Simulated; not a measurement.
# Charge state 0 of Br_F in LiF (Fm-3m), part 2 of 2

How does the lattice of LiF (Fm-3m) respond to Br_F at charge 0, and which states lie at the filling edge? The model is a cell of 54 host atoms with 1 F taken out and 1 Br put in.

Plane-wave PAW DFT, PBEsol; relaxation and single points of a defect supercell.

So far: The structure; Geometry, PBEsol.

## 3. Levels and charges at this geometry

Level of this step: plane-wave PAW DFT, PBEsol; single point of a neutral defect supercell on the structure relaxed with PBEsol; PAW set soft_1.

The relaxed structure is kept and the sampling changed to a 2×2×2 shifted mesh. This run also reports how far each state near the gap is spread.

The sampling is now a 2×2×2 shifted mesh.

Contents of q0.point/input.yaml:

```yaml
crystal:
  checkpoint: "../q0.relax.run"
  host: checkpoint
basis:
  ecutwfc: 420
  xc_grid: 2
hamiltonian:
  xc: pbesol
  pseudopotentials: { kind: paw, paw: { folder: soft_1 }, xc_functional: pbe }
kpoints:
  mp_grid: { grid: [2, 2, 2], shift: [0.5, 0.5, 0.5] }
scf:
  occupations: { method: fermi_dirac, width: 0.01 }
  max_iter: 80
output:
  forces: true
  eigenvalues: true
  charged_corrections:
    epsilon: 2.09
    static_epsilon: 9.46
    defect_position: [0.5, 0.5, 0.5]
  eigenstates: { localisation: true }
  populations: true
  band_densities: [{ bands: [v1, v1] }, { bands: [c1, c1] }]
  write_density: true
  write_potential: true
  volumetric_format: npy
checkpoint:
  read: "../q0.relax.run"
  write: "../q0.point.run"
  compress: false
  write_wavefunctions: false
  write_every: 100000
```

Run with:

```bash
$ dft run input.yaml --threads 4 --pin off --max-ram 7536MiB --backend cpu --events-out ev --progress --plain --runs-dir out
```

Numbers of over 12 decimals in the logs are rounded to 6 here.

The log of the run:

```text
[...]
crystal.checkpoint: the structure is that of <dir>, a `relax` run, at its step 5: its result, under pbesol at a charge of 0 e; 54 atoms read, 0 with a starting moment; crystal.structure_sha256 for this input is
[...]
Crystal: 54 atoms, lattice volume = 434.138 Å³
Basis set: ecut = 420 eV, 8441 PW (Γ), exchange–correlation on 120×120×120 points (8 copies of the dense FFT grid, shifted against one another)
Bands: 189, of which v1, the nominal top of the filled ones, is band 135 counted from 1 (134 counted from 0)
Symmetry: 1 space group operations
[...]
k-points: 4 of 8 (time reversal used)
[...]
SCF iter   6: F=-29110.506817 eV  HF=-29110.506817 eV  |F-HF|=1.34e-9  |Δ(HF+E_count)|=   7.69e-8  Δρ=1.77e-6  dr2=8.44e-9  ethr=3.70e-11  ⟨swp⟩=17.0  Hψ=5321  notcnv=0
SCF 1 converged in 6 iterations: F = -29110.506817 eV  dr2 = 8.44e-9
[...]
SCF converged after 6 iterations
Free energy (F): -29110.506817 eV
[...]
Internal energy: -29110.506817 eV  (E = F + TS)
E sigma→0 (E₀):  -29110.506817 eV
Fermi energy:    6.997368 eV
[...]
--- Forces (eV/Å), atoms counted from 1 ---
  atom   1  Li    -0.00065579    -0.00018508     0.00176092
  atom   2  F     -0.00060525     0.00451283     0.00313718
  [... 13 atoms left out ...]
  atom  16  F      0.00966778    -0.00330557     0.00246383
  [... 11 atoms left out ...]
  atom  28  Br    -0.00031902    -0.00008597     0.00119468
  atom  29  Li     0.00036168     0.00023741     0.01614752
  [... 2 atoms left out ...]
  atom  32  F     -0.00144356    -0.00940007     0.01431219
  atom  33  Li     0.00026609     0.01542092    -0.00014082
  [... 1 atom left out ...]
  atom  35  Li    -0.01734540     0.00095925     0.00029727
  [... 8 atoms left out ...]
  atom  44  F     -0.00523170     0.00129694     0.01263075
  atom  45  Li     0.01197646     0.00078773    -0.00325032
  [... 1 atom left out ...]
  atom  47  Li    -0.00104366    -0.01516592     0.00076982
  [... 3 atoms left out ...]
  atom  51  Li    -0.00277969     0.00149582    -0.01268256
  [... 3 atoms left out ...]
  max |Σ_I F_I| component: 2.53e-6 eV/Å
--- Band table (eV) ---
[...]
[... further k-points left out ...]
--- Löwdin populations: 54 sites ---
  site symbol       q [e]
     0     Li      2.2193
     1      F      7.7192
  [... 13 atoms left out ...]
    15      F      7.7218
  [... 11 atoms left out ...]
    27     Br      7.5002
    28     Li      2.2474
  [... 2 atoms left out ...]
    31      F      7.7218
    32     Li      2.2474
  [... 1 atom left out ...]
    34     Li      2.2474
  [... 8 atoms left out ...]
    43      F      7.7218
    44     Li      2.2474
  [... 1 atom left out ...]
    46     Li      2.2474
  [... 3 atoms left out ...]
    50     Li      2.2474
  [... 3 atoms left out ...]
  spilling = 0.006046 (of n_electrons = 270.000000)
--- Band densities, each state counted as filled ---
  window                                       electrons  max residual (eV)  cut levels
  bands: [v1, v1]                               2.000000             2.5e-9           1
  bands: [c1, c1]                               2.000000             4.9e-5           0
```

The job ended after 29 s (4 threads of Arm Neoverse V1, shared host; peak memory 1.7 GiB; 1.8 min of CPU time).

In the SCF lines HF is the Harris–Foulkes energy and dr2 the Hartree energy of the density residual, in eV; the loop may stop once dr2 is under the threshold and the program's other checks hold. Hψ counts applications of the Hamiltonian.

Under PBEsol at a 2×2×2 shifted mesh the largest force component on this structure is 0.02 eV/Å.

States next to the filling edge at the first k-point, on the run's own zero (eigenstates.tsv). The participation number counts the atoms that a state is spread over, of 54; bands count from 0.

| spin | band | energy (eV) | occupation | participation | largest share on | share |
| --- | --- | --- | --- | --- | --- | --- |
| both | 129 | 1.264 | 2.00 | 11.9 | F2 | 0.14 |
| both | 130 | 1.294 | 2.00 | 16.4 | F10 | 0.10 |
| both | 131 | 1.295 | 2.00 | 16.6 | F22 | 0.11 |
| both | 132 | 3.033 | 2.00 | 3.1 | Br28 | 0.55 |
| both | 133 | 3.161 | 2.00 | 3.3 | Br28 | 0.53 |
| both | 134 | 3.162 | 2.00 | 3.3 | Br28 | 0.53 |
| both | 135 | 10.826 | 0.00 | 52.5 | F18 | 0.02 |
| both | 136 | 11.717 | 0.00 | 43.0 | Br28 | 0.05 |
| both | 137 | 11.866 | 0.00 | 45.3 | Li27 | 0.03 |
| both | 138 | 11.966 | 0.00 | 37.3 | Br28 | 0.06 |
| both | 139 | 11.966 | 0.00 | 37.3 | Br28 | 0.06 |

Under PBEsol at the first k-point of a 2×2×2 shifted mesh, the highest filled state is spread over 3 of 54 atoms, and the lowest empty one, 7.66 eV above it, is spread over 52 of 54 atoms.

Valence electrons by atom (Löwdin), nearest atoms first, with the excess over far atoms of the same element, which can also hold differences between inequivalent host sites (the log counts sites from 0):

| atom | distance from the centre (Å) | electrons | excess |
| --- | --- | --- | --- |
| Br28 | 0.00 | 7.500 | - |
| Li33 | 2.25 | 2.247 | 0.027 |
| Li51 | 2.25 | 2.247 | 0.027 |
| Li45 | 2.26 | 2.247 | 0.027 |
| Li35 | 2.26 | 2.247 | 0.027 |
| Li29 | 2.26 | 2.247 | 0.027 |
| Li47 | 2.26 | 2.247 | 0.027 |
| F32 | 2.91 | 7.722 | 0.002 |

Smooth density of the highest filled band in the ac plane at fractional y = 0.500, through the centre, with atoms of F and Br within 0.45 Å of it.

Values in Å⁻³, 13 rows by 16 columns, each cell a mean:
```
0.00 0.02 0.01 0.00 0.00 0.00 0.00 0.00 0.00 0.00 0.00 0.00 0.00 0.00 0.00 0.00
0.00 0.05 0.10 0.02 0.00 0.00 0.00 0.02 0.03 0.00 0.00 0.00 0.00 0.00 0.00 0.00
0.00 0.00 0.05 0.13 0.01 0.00 0.00 0.02 0.03 0.00 0.00 0.00 0.00 0.00 0.00 0.00
0.00 0.00 0.00 0.01 0.00 0.01 0.02 0.01 0.00 0.00 0.00 0.00 0.00 0.00 0.00 0.00
0.00 0.00 0.00 0.00 0.01 0.06 0.13 0.09 0.02 0.00 0.00 0.00 0.00 0.00 0.00 0.00
0.00 0.01 0.01 0.01 0.01 0.06 0.22 0.20 0.05 0.02 0.01 0.00 0.01 0.01 0.01 0.00
0.00 0.01 0.04 0.03 0.00 0.01 0.07 0.03 0.00 0.14 0.05 0.01 0.01 0.04 0.03 0.00
0.00 0.00 0.00 0.00 0.00 0.00 0.01 0.04 0.14 0.25 0.12 0.02 0.00 0.00 0.00 0.00
0.00 0.00 0.00 0.00 0.00 0.00 0.00 0.01 0.03 0.08 0.06 0.02 0.00 0.00 0.00 0.00
0.00 0.00 0.00 0.00 0.00 0.00 0.00 0.01 0.00 0.01 0.01 0.00 0.02 0.01 0.00 0.00
0.00 0.00 0.00 0.00 0.00 0.00 0.00 0.02 0.04 0.00 0.00 0.00 0.06 0.14 0.02 0.00
0.00 0.00 0.00 0.00 0.00 0.00 0.00 0.01 0.02 0.00 0.00 0.00 0.00 0.03 0.09 0.01
0.00 0.00 0.00 0.00 0.00 0.00 0.00 0.00 0.00 0.00 0.00 0.00 0.00 0.00 0.01 0.01
```
Columns run along a (8.5 Å), rows up along c (8.5 Å). Atoms in or near the plane, at fractional coordinates: F at (0.17, 0.17), F at (0.16, 0.50), F at (0.16, 0.84), F at (0.50, 0.16), Br at (0.50, 0.50), F at (0.50, 0.84), F at (0.84, 0.16), F at (0.84, 0.50), F at (0.83, 0.83).

Smooth density of the lowest empty band in the ac plane at fractional y = 0.500, through the centre, with atoms of F and Br within 0.45 Å of it.

Ten steps, logarithmic in the rise over the least value, from '0' (0.03 × 1e-2 Å⁻³) to '9' (4.76 × 1e-2 Å⁻³), each cell a mean:
```
311345554311234444344544
303424554224224442132454
416862455248733442487345
535985244338971443499724
542675134315772454269834
554222023321231355424413
555431112222112455543224
555543210001123445554444
443444310011023444344444
311123310244302332121344
315751220354430221377323
316984121143243011279722
323786112034344112158841
343244023213454102213421
444432233320132002333223
444454444332100002344544
543345554322221111234555
421324554201123321012455
525762454246413431255245
535996245348852443278624
543797334427971454269843
454355134433651355425631
345432244442111455543101
334555454433333455554433
```
Columns run along a (8.5 Å), rows up along c (8.5 Å). Atoms in or near the plane, at fractional coordinates: F at (0.17, 0.17), F at (0.16, 0.50), F at (0.16, 0.84), F at (0.50, 0.16), Br at (0.50, 0.50), F at (0.50, 0.84), F at (0.84, 0.16), F at (0.84, 0.50), F at (0.83, 0.83).

Valence density in the ac plane at fractional y = 0.500, through the centre, with atoms of F and Br within 0.45 Å of it. It is the smooth field of the valence electrons, not physical close to the nuclei.

Ten even steps from '_' (0 e/Å³) to '@' (12 e/Å³), each cell a mean:
```
________________________________________________
____....____________....______________..________
____--**==__________::++++..________::++--..____
____::%%@@::________..##@@==________..##@@--____
______--**--__________::**==..________--##++..__
________....____________....____________..::____
________________________________________________
________________________________________________
________________________________________________
______..______________________________..________
____::++--__________________________..====..____
____::%%%%::________________________..**@@++____
____..==##--__________________________::##++..__
________::..____________________________..::..__
________________________________________________
________________________________________________
________________________________________________
______..________________________________________
____::==--__________..--::__________..--::______
____::##@@--________::##%%--________..**@@==____
______--##==..________==%%++..________--%%**..__
________::::__________..::::____________::--..__
________________________________________________
________________________________________________
```
Columns run along a (8.5 Å), rows up along c (8.5 Å). Atoms in or near the plane, at fractional coordinates: F at (0.17, 0.17), F at (0.16, 0.50), F at (0.16, 0.84), F at (0.50, 0.16), Br at (0.50, 0.50), F at (0.50, 0.84), F at (0.84, 0.16), F at (0.84, 0.50), F at (0.83, 0.83).

From the caveats of place-levels on the PBEsol run of this state at a 2×2×2 shifted mesh, each cut to its opening words:

- charge 0: its alignment with the host at atomic sites is doubtful: the cell is too small to show whether the defect's potential has decayed: take a larger one

## 4. What came out

| Quantity | Value |
| --- | --- |
| charge | 0 |
| total moment | none, the run has no spin polarisation |
| energy gained in the first finished relaxation of this state as set up | 2.49 eV, from the randomly displaced start |
| largest displacement from the ideal sites | 0.25 Å |
| neighbours of Br28 | Li 2.26, Li 2.26, Li 2.26, Li 2.26, Li 2.26, Li 2.26 Å |
| move of Br28 off its site | 0.00 Å |
| highest filled state at the first k-point | spread over 3 of 54 atoms |
| lowest empty state at the first k-point | 7.66 eV above it, spread over 52 of 54 atoms |

In words: At charge 0 the cell relaxes by 2.49 eV from its start (a figure that depends in part on that start) in its first finished relaxation; after the last one (PBEsol) atoms stand up to 0.25 Å from the ideal sites; at the first k-point the highest filled state is spread over 3 of 54 atoms and the lowest empty one lies 7.66 eV above it. place-levels (PBEsol) holds charge 0 at 0 μB, and puts (+1/0) at 1.08 eV and (0/−1) at 9.13 eV (with band filling) above the valence top, with a gap of 9.06 eV. The energy fell by 2.488 eV from the randomly displaced start; against the sites as typed, Li29 ends farthest off, by 0.25 Å. Limits: the images are only 8.5 Å apart; PBEsol makes the gap too small and tends to spread out bound carriers.

[Logs are printed without paths, hosts, clocks, repeated set-up lines and the standing remarks that a program may print on its own settings, such as how far it seeks lower states.]

[Hosts, paths, dates, database ids (printed as entryN), source tags and the programs' standing remarks are cut or masked in the printed files.]

[A defect's name tells the site on which it was built; relaxed atoms can leave that site.]

[For some hosts the program warned that the k-mesh of the response run may be too coarse for force constants and the static dielectric constant; such warnings are not shown here.]
